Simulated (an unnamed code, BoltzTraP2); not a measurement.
# PbSe: deformation potentials from strained cells

Aim: how do the band edges of PbSe move and split under small strains? The cell was relaxed beforehand at this level; its volume lies 6.5 % under that of the starting entry.

Calculated with the unnamed code; DFT LDA, scalar-relativistic, plane waves, PAW.

### 1. The starting structure

The structure is monoclinic, space group C2/m (No. 12). The conventional cell has a = 24.280 Å, b = 4.278 Å, c = 4.278 Å, α = 90.00°, β = 100.05°, γ = 90.00°. Nearest to Pb lie 5 Se at 2.77 to 3.03 Å. Se has 5 Pb at 2.77 to 3.03 Å nearest. Farther neighbours and most contacts between anions are not listed. That group holds within 0.01 Å; judged at 0.001 Å it is P1 (No. 1).

### 2. Tighter thresholds

The runs that follow take small differences, which need a base closer to rest than an ordinary relaxation gives.

input.yaml

```yaml
crystal:
  lattice:
    - [4.2780438305, 0.0049931302, -2.07258e-05]
    - [-0.0049992104, 4.2778848791, 0.0035171376]
    - [-2.1365868678, -2.1318804439, 11.9519155355]
  atoms:
    - { symbol: Pb, position: [0.1837920006, 0.200703827, 0.3860106588] }
    - { symbol: Pb, position: [0.7986247657, 0.8140054756, 0.6149779769] }
    - { symbol: Se, position: [0.6819717724, 0.6995524065, 0.383066074] }
    - { symbol: Se, position: [0.2995034614, 0.3158932907, 0.6179232903] }
kpoints:
  mp_grid: { grid: [6, 6, 6] }
hamiltonian:
  xc: lda
scf:
  occupations: { method: fixed }
output:
  forces: true
  stress: true
  eigenvalues: true
relax:
  adjacent_minimum: "off"
  f_tol: 0.001
  max_steps: 60
  cell: { stress_tol: 0.01 }
```

Command:

```bash
dft run input.yaml --threads 2 --pin off --max-ram 5120MiB --backend cpu --events-out ev --progress --plain --runs-dir out
```

Numbers of over 12 decimals in the logs are rounded to 6 here.

Output:

```text
Engine: dft, x86_64-unknown-linux-gnu
Pseudopotentials: kind: paw
Pseudopotential: Pb, paw, valence charge 14, recommended cutoff 420 eV (normal), Pb.paw
Pseudopotential: Se, paw, valence charge 16, recommended cutoff 420 eV (normal), Se.paw
Functional definition: SPW92
  exchange = slater_x
  correlation = pw_c
Crystal: 4 atoms, lattice volume = 218.764 Å³
Basis set: ecut = 420 eV, 4227 PW (Γ)
[...]
cell:  # Å, volume = 218.7160 Å³
    - [4.277950, 0.00499008, -0.000101974]
    - [-0.00500229, 4.277944, 0.00355519]
    - [-2.136766, -2.131800, 11.949418]
  atoms:
    - { symbol: Pb, position: [0.183742, 0.200825, 0.386037] }
    - { symbol: Pb, position: [0.798228, 0.814234, 0.614952] }
    - { symbol: Se, position: [0.682201, 0.699343, 0.383007] }
    - { symbol: Se, position: [0.299721, 0.315754, 0.617982] }
[key lines of the parts left out:]
SCF converged after 6 iterations
Free energy (F): -33972.708938 eV
Fermi energy:    1.977317 eV
P = ⅓ Tr σ = -0.0006 GPa (-0.006 kbar)
```

It took 2.6 min on 2 threads of Intel Xeon Platinum 8259CL at 2.50GHz (Skylake/Cascade Lake), shared host; peak memory 0.93 GiB; 5.1 min of CPU time.

Little changed from the start: no atom moved by 0.005 Å and no cell edge by 0.1 %.

This step gave:

| Quantity | Value |
| --- | --- |
| free energy | -33972.7089 eV |
| pressure | -5.95e-4 GPa |
| energy per atom | -8493.1772 eV |
| volume per atom | 54.68 Å³ |
| VBM k | -0.5, 0, 0 |
| CBM k | 0, -0.5, 0.3333 |
| gap on the ground-state mesh | 1.606 eV |
| direct gap on the ground-state mesh | 1.606 eV |

### 3. Curvature at the band edges

The curvature is taken from levels at small steps around each extremum, in 13 directions and at two step lengths.

input.yaml

```yaml
crystal:
  lattice:
    - [4.2779499317, 0.0049900817, -0.000101974]
    - [-0.0050022852, 4.2779444621, 0.0035551896]
    - [-2.1367655478, -2.1318004441, 11.9494183236]
  atoms:
    - { symbol: Pb, position: [0.1837421476, 0.2008247088, 0.3860367101] }
    - { symbol: Pb, position: [0.7982278709, 0.8142337417, 0.6149519906] }
    - { symbol: Se, position: [0.6822012664, 0.6993430087, 0.3830069434] }
    - { symbol: Se, position: [0.2997207152, 0.3157535407, 0.6179823559] }
kpoints:
  mp_grid: { grid: [6, 6, 6] }
hamiltonian:
  xc: lda
scf:
  occupations: { method: gaussian, width: 0.01 }
  n_extra_bands: 10
output:
  eigenvalues: true
  eigenstates:
    kpoints:
      - [1.19e-06, 0.419310867, -0.256891893]
      - [0.005448045, 0.419304498, -0.259612508]
      - [7.544e-06, 0.424757715, -0.259606186]
      - [1.06e-06, 0.419315393, -0.241677421]
      - [0.003857191, 0.423157866, -0.260734953]
      - [0.003848206, 0.41545486, -0.256896364]
      - [0.003852606, 0.419309564, -0.248057402]
      - [0.00385279, 0.419303162, -0.269573915]
      [... 257 more points cut here ...]
checkpoint:
  read: start.run
  write: ck
  compress: false
  write_wavefunctions: false
  write_every: 100000
```

Output:

```text
[...]
Crystal: 4 atoms, lattice volume = 218.716 Å³
Basis set: ecut = 420 eV, 4227 PW (Γ)
Bands: 40, of which v1, the nominal top of the filled ones, is band 30 counted from 1 (29 counted from 0)
Symmetry: 1 space group operations
[...]
k-points: 112 of 216 (time reversal used)
[...]
--- Band table (eV; the first three rows and the last of 112) ---
  k-point 0: bands = [... 26 lower, -0.6256, 0.4707, 0.4707, 1.5425, 3.9950, 6.0069, 6.4531, 7.2137, ... 6 higher]
  k-point 1: bands = [... 26 lower, -0.6256, 0.4707, 0.4707, 1.5419, 3.9735, 6.1279, 6.4530, 7.2138, ... 6 higher]
  k-point 2: bands = [... 26 lower, -0.6256, 0.4707, 0.4707, 1.5407, 3.9334, 6.4529, 6.4550, 7.1854, ... 6 higher]
  k-point 111: bands = [... 26 lower, -1.0835, -1.0835, 0.5044, 0.5047, 5.7453, 5.7603, 7.0766, 7.1006, ... 6 higher]
[key lines of the parts left out:]
SCF converged after 3 iterations
Free energy (F): -33972.708938 eV
Fermi energy:    2.780443 eV
```

Elapsed: 93 s, on 2 threads; peak memory 1.3 GiB; 3.1 min of CPU time.

Numbers from this step:

```yaml
gap: 1.068 eV
least_direct_gap_at_the_extrema: 1.069 eV
```

Principal masses from central differences at 0.008 and 0.03 1/Å; none where several bands meet, where no mass tensor could be fitted or where the gap at the point is too small for a parabola. Band extrema:

```
      band           point      k1      k2       k3  valleys in the zone  degeneracy  E - E_VBM (eV)  direct gap there (eV)  m1 (m_e)  m2 (m_e)  m3 (m_e)  DOS mass of one valley (m_e)  conductivity mass (m_e)  non-parabolicity (1/eV)
conduction  (0,0.42,-0.26)       0  0.4193  -0.2569                    2           1           1.068                  1.069     0.101     0.112      52.5                          0.84                    0.159                      1.1
conduction  (0.42,0,-0.16)  0.4193       0  -0.1627                    2           1           1.068                  1.069     0.101     0.112      53.3                         0.844                    0.159                      1.1
conduction  (0,0.14,-0.57)       0  0.1353    0.433                    2           1           1.628                  2.402      1.62      3.52      7.03                          3.42                     2.87                        -
   valence   (0.42,0,0.23)  0.4197       0   0.2322                    2           1               0                  1.069         -         -         -                             -                        -                        -
   valence  (0,0.42,-0.65)       0  0.4197   0.3483                    2           1               0                  1.069         -         -         -                             -                        -                        -
```

The refined gap is 1.068 eV, 538 meV under the value on the ground-state mesh, which misses an extremum. Spin–orbit coupling is left out, and with these heavy atoms it can move the edges and change the masses.

### 4. Strained cell: uniform, +0.5 %

Uniform scaling of the cell gives the volume potentials and the stiffness against it.

The cell differs from the one that the last finished run ended in (a 4.278 → 4.299 Å, b 4.278 → 4.299 Å, c 12.325 → 12.386 Å).

input.yaml

```yaml
crystal:
  lattice:
    - [4.2993396814, 0.0050150322, -0.0001024839]
    - [-0.0050272966, 4.2993341844, 0.0035729656]
    - [-2.1474493756, -2.1424594464, 12.0091654152]
  atoms:
    - { symbol: Pb, position: [0.1837421476, 0.2008247088, 0.3860367101] }
    - { symbol: Pb, position: [0.7982278709, 0.8142337417, 0.6149519906] }
    - { symbol: Se, position: [0.6822012664, 0.6993430087, 0.3830069434] }
    - { symbol: Se, position: [0.2997207152, 0.3157535407, 0.6179823559] }
kpoints:
  mp_grid: { grid: [6, 6, 6] }
hamiltonian:
  xc: lda
scf:
  occupations: { method: gaussian, width: 0.01 }
  n_extra_bands: 7
output:
  forces: true
  stress: true
  eigenvalues: true
  eigenstates:
    kpoints:
      - [-1.19e-06, -0.419310867, 0.256891893]
      - [-0.419275801, -8.36e-07, 0.162723062]
      - [-1.702e-06, -0.135276078, -0.432969887]
      - [-0.419683668, -2.28e-07, -0.232159865]
  write_potential: true
  volumetric_format: npy
relax:
  adjacent_minimum: "off"
  f_tol: 0.002
  max_steps: 30
```

Output:

```text
[...]
--- Relaxed structure (4 steps of the walk, 4 accepted, 0 SCFs on fresh bases) ---
  F+E_penalty+E_count = -33972.70634221 eV   max|allowed force component| = 1.215e-3 eV/Å
  atoms:
    - { symbol: Pb, position: [0.184201, 0.201283, 0.386958] }
    - { symbol: Pb, position: [0.797766, 0.813780, 0.614032] }
    - { symbol: Se, position: [0.682501, 0.699636, 0.383602] }
    - { symbol: Se, position: [0.299424, 0.315457, 0.617386] }
[key lines of the parts left out:]
SCF converged after 3 iterations
Free energy (F): -33972.706342 eV
Fermi energy:    2.637735 eV
P = ⅓ Tr σ = -0.2481 GPa (-2.481 kbar)
```

Run time: 2.1 min. Hardware: 2 threads; peak memory 0.95 GiB; 4.2 min of CPU time.

Relaxation path:

| step | energy less that of the first step (eV) | largest force component (eV/Å) |
| --- | --- | --- |
| 1 | 0.0000 | 0.0891 |
| 2 | -0.0006 | 0.0737 |
| 3 | -0.0015 | 0.0012 |
| 4 | -0.0015 | 0.0012 |

The atoms that moved most (Å):

| atom | dx | dy | dz | length |
| --- | --- | --- | --- | --- |
| Pb1 | 0.000 | 0.000 | 0.011 | 0.011 |
| Pb2 | 0.000 | 0.000 | -0.011 | 0.011 |
| Se4 | 0.000 | 0.000 | -0.007 | 0.007 |
| Se3 | 0.000 | 0.000 | 0.007 | 0.007 |

Final coordinates:

```
Pb Se
1.0
     4.29934    0.00502   -0.00010
    -0.00503    4.29933    0.00357
    -2.14745   -2.14246   12.00917
Pb Se
2 2
Direct
  0.18420 0.20128 0.38696
  0.79777 0.81378 0.61403
  0.68250 0.69964 0.38360
  0.29942 0.31546 0.61739
```

From the run's Fermi level; bands 1 to 30 are filled. Levels at the listed points:

```csv
k1,k2,k3,band 28 (eV),band 29 (eV),band 30 (eV),band 31 (eV),band 32 (eV),band 33 (eV)
0,-0.4193,0.2569,-1.575,-1.279,-0.5177,0.5764,1.323,1.659
-0.4193,0,0.1627,-1.575,-1.279,-0.5177,0.5764,1.323,1.659
0,-0.1353,-0.433,-2.12,-1.926,-1.249,1.18,3.222,3.693
-0.4197,0,-0.2322,-1.575,-1.277,-0.5174,0.5769,1.312,1.659
```

The pressure is -0.25 GPa.

First to last step the energy falls by 0.002 eV; the largest move, 0.011 Å, is that of Pb1 and 1 other atom alike.

### 5. Strained cell: uniform, -0.5 %

The same strain reversed: the difference of the two runs gives the linear term.

The cell differs from the one that the last finished run ended in (a 4.299 → 4.257 Å, b 4.299 → 4.257 Å, c 12.386 → 12.263 Å).

input.yaml: that of step 4 with these lines changed.

```diff
@@ -2,5 +2,5 @@
   lattice:
-    - [4.2993396814, 0.0050150322, -0.0001024839]
-    - [-0.0050272966, 4.2993341844, 0.0035729656]
-    - [-2.1474493756, -2.1424594464, 12.0091654152]
+    - [4.2565601821, 0.0049651313, -0.0001014641]
+    - [-0.0049772737, 4.2565547398, 0.0035374137]
+    - [-2.1260817201, -2.1211414419, 11.889671232]
   atoms:
```

Output:

```text
[...]
Crystal: 4 atoms, lattice volume = 215.452 Å³
Basis set: ecut = 420 eV, 4205 PW (Γ)
Bands: 37, of which v1, the nominal top of the filled ones, is band 30 counted from 1 (29 counted from 0)
Symmetry: 1 space group operations
[...]
k-points: 112 of 216 (time reversal used)
[...]
--- Relaxed structure (5 steps of the walk, 5 accepted, 0 SCFs on fresh bases) ---
  F+E_penalty+E_count = -33972.70627658 eV   max|allowed force component| = 2.472e-4 eV/Å
  atoms:
    - { symbol: Pb, position: [0.183273, 0.200372, 0.385114] }
    - { symbol: Pb, position: [0.798684, 0.814696, 0.615875] }
    - { symbol: Se, position: [0.681892, 0.699025, 0.382376] }
    - { symbol: Se, position: [0.300042, 0.316062, 0.618613] }
[key lines of the parts left out:]
SCF converged after 4 iterations
Free energy (F): -33972.706277 eV
Fermi energy:    2.926360 eV
P = ⅓ Tr σ = 0.2657 GPa (2.657 kbar)
```

Elapsed: 2.3 min, on 2 threads; peak memory 0.94 GiB; 4.7 min of CPU time.

The steps of the relaxation:

```csv
step,energy less that of the first step (eV),largest force component (eV/Å)
1,0.0000,0.0937
2,-0.0007,0.0690
3,-0.0016,0.0020
4,-0.0016,0.0021
5,-0.0016,0.0002
```

The atoms that moved most (Å):

```csv
atom,dx,dy,dz,length
Pb2,0.000,0.000,0.011,0.011
Pb1,0.000,0.000,-0.011,0.011
Se3,0.000,0.000,-0.008,0.008
Se4,0.000,0.000,0.008,0.008
```

The relaxed structure:

```cif
data_structure
_symmetry_space_group_name_H-M 'P 1'
_symmetry_Int_Tables_number 1
_cell_length_a 4.2566
_cell_length_b 4.2566
_cell_length_c 12.2631
_cell_angle_alpha 99.902
_cell_angle_beta 99.997
_cell_angle_gamma 90.000
_cell_volume 215.45
loop_
_atom_site_label
_atom_site_type_symbol
_atom_site_fract_x
_atom_site_fract_y
_atom_site_fract_z
_atom_site_occupancy
Pb1 Pb 0.18327 0.20037 0.38511 1
Pb2 Pb 0.79868 0.81470 0.61588 1
Se3 Se 0.68189 0.69903 0.38238 1
Se4 Se 0.30004 0.31606 0.61861 1
```

From the run's Fermi level; bands 1 to 30 are filled. Levels at the listed points:

```csv
k1,k2,k3,band 28 (eV),band 29 (eV),band 30 (eV),band 31 (eV),band 32 (eV),band 33 (eV)
0,-0.4193,0.2569,-1.637,-1.284,-0.4929,0.5496,1.301,1.643
-0.4193,0,0.1627,-1.637,-1.284,-0.4929,0.5497,1.301,1.643
0,-0.1353,-0.433,-2.238,-2.021,-1.313,1.066,3.276,3.723
-0.4197,0,-0.2322,-1.638,-1.282,-0.4924,0.5502,1.286,1.642
```

The pressure is 0.27 GPa.

From the first step to the last the energy fell by 0.002 eV, and the largest move was 0.011 Å (Pb2 and 1 other atom alike).

### 6. Strained cell: along x, +0.5 %

A stretch along x gives the potentials and stresses for that axis.

The cell differs from the one that the last finished run ended in (a 4.257 → 4.299 Å, b 4.257 → 4.278 Å, c 12.263 → 12.327 Å).

input.yaml: that of step 5 with these lines changed.

```diff
@@ -2,5 +2,5 @@
   lattice:
-    - [4.2565601821, 0.0049651313, -0.0001014641]
-    - [-0.0049772737, 4.2565547398, 0.0035374137]
-    - [-2.1260817201, -2.1211414419, 11.889671232]
+    - [4.2993396814, 0.0049900817, -0.000101974]
+    - [-0.0050272966, 4.2779444621, 0.0035551896]
+    - [-2.1474493756, -2.1318004441, 11.9494183236]
   atoms:
```

Output:

```text
[...]
Crystal: 4 atoms, lattice volume = 219.810 Å³
Basis set: ecut = 420 eV, 4255 PW (Γ)
Bands: 37, of which v1, the nominal top of the filled ones, is band 30 counted from 1 (29 counted from 0)
Symmetry: 1 space group operations
[...]
k-points: 112 of 216 (time reversal used)
[...]
--- Relaxed structure (3 steps of the walk, 3 accepted, 0 SCFs on fresh bases) ---
  F+E_penalty+E_count = -33972.70811719 eV   max|allowed force component| = 1.158e-4 eV/Å
  atoms:
    - { symbol: Pb, position: [0.183819, 0.200905, 0.386196] }
    - { symbol: Pb, position: [0.798147, 0.814157, 0.614793] }
    - { symbol: Se, position: [0.682218, 0.699355, 0.383036] }
    - { symbol: Se, position: [0.299708, 0.315738, 0.617953] }
[key lines of the parts left out:]
SCF converged after 6 iterations
Free energy (F): -33972.708117 eV
Fermi energy:    2.723820 eV
P = ⅓ Tr σ = -0.1270 GPa (-1.270 kbar)
```

It took 1.7 min on 2 threads; peak memory 0.93 GiB; 3.4 min of CPU time.

Hardly anything moved in the relaxation; the energy changed by under 0.2 meV an atom.

From the run's Fermi level; bands 1 to 30 are filled. Levels at the listed points:

```csv
k1,k2,k3,band 28 (eV),band 29 (eV),band 30 (eV),band 31 (eV),band 32 (eV),band 33 (eV)
0,-0.4193,0.2569,-1.6,-1.291,-0.5242,0.5502,1.308,1.637
-0.4193,0,0.1627,-1.576,-1.266,-0.496,0.5932,1.335,1.678
0,-0.1353,-0.433,-2.167,-1.934,-1.26,1.154,3.23,3.713
-0.4197,0,-0.2322,-1.576,-1.264,-0.4956,0.5938,1.322,1.677
```

### 7. Strained cell: along x, -0.5 %

The same strain reversed: the difference of the two runs gives the linear term.

The cell differs from the one that the last finished run ended in (a 4.299 → 4.257 Å; other edges change by under 0.2 %).

input.yaml: that of step 6 with these lines changed.

```diff
@@ -2,5 +2,5 @@
   lattice:
-    - [4.2993396814, 0.0049900817, -0.000101974]
-    - [-0.0050272966, 4.2779444621, 0.0035551896]
-    - [-2.1474493756, -2.1318004441, 11.9494183236]
+    - [4.2565601821, 0.0049900817, -0.000101974]
+    - [-0.0049772737, 4.2779444621, 0.0035551896]
+    - [-2.1260817201, -2.1318004441, 11.9494183236]
   atoms:
```

Output:

```text
[...]
Crystal: 4 atoms, lattice volume = 217.622 Å³
Basis set: ecut = 420 eV, 4223 PW (Γ)
Bands: 37, of which v1, the nominal top of the filled ones, is band 30 counted from 1 (29 counted from 0)
Symmetry: 1 space group operations
[...]
k-points: 112 of 216 (time reversal used)
[...]
--- Relaxed structure (3 steps of the walk, 3 accepted, 0 SCFs on fresh bases) ---
  F+E_penalty+E_count = -33972.70812049 eV   max|allowed force component| = 1.308e-4 eV/Å
  atoms:
    - { symbol: Pb, position: [0.183655, 0.200744, 0.385870] }
    - { symbol: Pb, position: [0.798310, 0.814319, 0.615120] }
    - { symbol: Se, position: [0.682192, 0.699328, 0.382982] }
    - { symbol: Se, position: [0.299736, 0.315764, 0.618007] }
[key lines of the parts left out:]
SCF converged after 6 iterations
Free energy (F): -33972.708120 eV
Fermi energy:    2.834085 eV
P = ⅓ Tr σ = 0.1297 GPa (1.297 kbar)
```

Wall time 93 s (2 threads); peak memory 0.94 GiB; 3.1 min of CPU time.

Hardly anything moved in the relaxation; the energy changed by under 0.2 meV an atom.

From the run's Fermi level; bands 1 to 30 are filled. Levels at the listed points:

```csv
k1,k2,k3,band 28 (eV),band 29 (eV),band 30 (eV),band 31 (eV),band 32 (eV),band 33 (eV)
0,-0.4193,0.2569,-1.607,-1.268,-0.483,0.5802,1.322,1.67
-0.4193,0,0.1627,-1.632,-1.295,-0.512,0.5362,1.296,1.628
0,-0.1353,-0.433,-2.185,-2.008,-1.295,1.096,3.273,3.732
-0.4197,0,-0.2322,-1.632,-1.293,-0.5116,0.5367,1.283,1.627
```

### 8. Strained cell: along y, +0.5 %

A stretch along y gives the potentials and stresses for that axis.

The cell differs from the one that the last finished run ended in (a 4.257 → 4.278 Å, b 4.278 → 4.299 Å; other edges change by under 0.2 %).

input.yaml: that of step 7 with these lines changed.

```diff
@@ -2,5 +2,5 @@
   lattice:
-    - [4.2565601821, 0.0049900817, -0.000101974]
-    - [-0.0049772737, 4.2779444621, 0.0035551896]
-    - [-2.1260817201, -2.1318004441, 11.9494183236]
+    - [4.2779499317, 0.0050150322, -0.000101974]
+    - [-0.0050022852, 4.2993341844, 0.0035551896]
+    - [-2.1367655478, -2.1424594464, 11.9494183236]
   atoms:
```

Output:

```text
[...]
Crystal: 4 atoms, lattice volume = 219.810 Å³
Basis set: ecut = 420 eV, 4255 PW (Γ)
Bands: 37, of which v1, the nominal top of the filled ones, is band 30 counted from 1 (29 counted from 0)
Symmetry: 1 space group operations
[...]
k-points: 112 of 216 (time reversal used)
[...]
--- Relaxed structure (3 steps of the walk, 3 accepted, 0 SCFs on fresh bases) ---
  F+E_penalty+E_count = -33972.70811794 eV   max|allowed force component| = 1.818e-4 eV/Å
  atoms:
    - { symbol: Pb, position: [0.183821, 0.200907, 0.386203] }
    - { symbol: Pb, position: [0.798142, 0.814157, 0.614786] }
    - { symbol: Se, position: [0.682216, 0.699348, 0.383029] }
    - { symbol: Se, position: [0.299713, 0.315743, 0.617960] }
[key lines of the parts left out:]
SCF converged after 6 iterations
Free energy (F): -33972.708118 eV
Fermi energy:    2.723787 eV
P = ⅓ Tr σ = -0.1268 GPa (-1.268 kbar)
```

It took 1.7 min on 2 threads; peak memory 0.95 GiB.

From the run's Fermi level; bands 1 to 30 are filled. Levels at the listed points:

| k1 | k2 | k3 | band 28 (eV) | band 29 (eV) | band 30 (eV) | band 31 (eV) | band 32 (eV) | band 33 (eV) |
| --- | --- | --- | --- | --- | --- | --- | --- | --- |
| 0 | -0.4193 | 0.2569 | -1.576 | -1.266 | -0.4959 | 0.5931 | 1.335 | 1.678 |
| -0.4193 | 0 | 0.1627 | -1.6 | -1.292 | -0.5241 | 0.5503 | 1.308 | 1.637 |
| 0 | -0.1353 | -0.433 | -2.126 | -1.96 | -1.262 | 1.151 | 3.246 | 3.719 |
| -0.4197 | 0 | -0.2322 | -1.601 | -1.29 | -0.5238 | 0.5508 | 1.296 | 1.636 |

[end of part 1 of 2]

[Launcher and loader lines and one remark on files are left out of these logs.]

[Logs are printed without paths, hosts, clocks, repeated set-up lines and the standing remarks that a program may print on its own settings, such as how far it seeks lower states.]

[Hosts, paths, dates, database ids (printed as entryN), source tags and the programs' standing remarks are cut or masked in the printed files.]
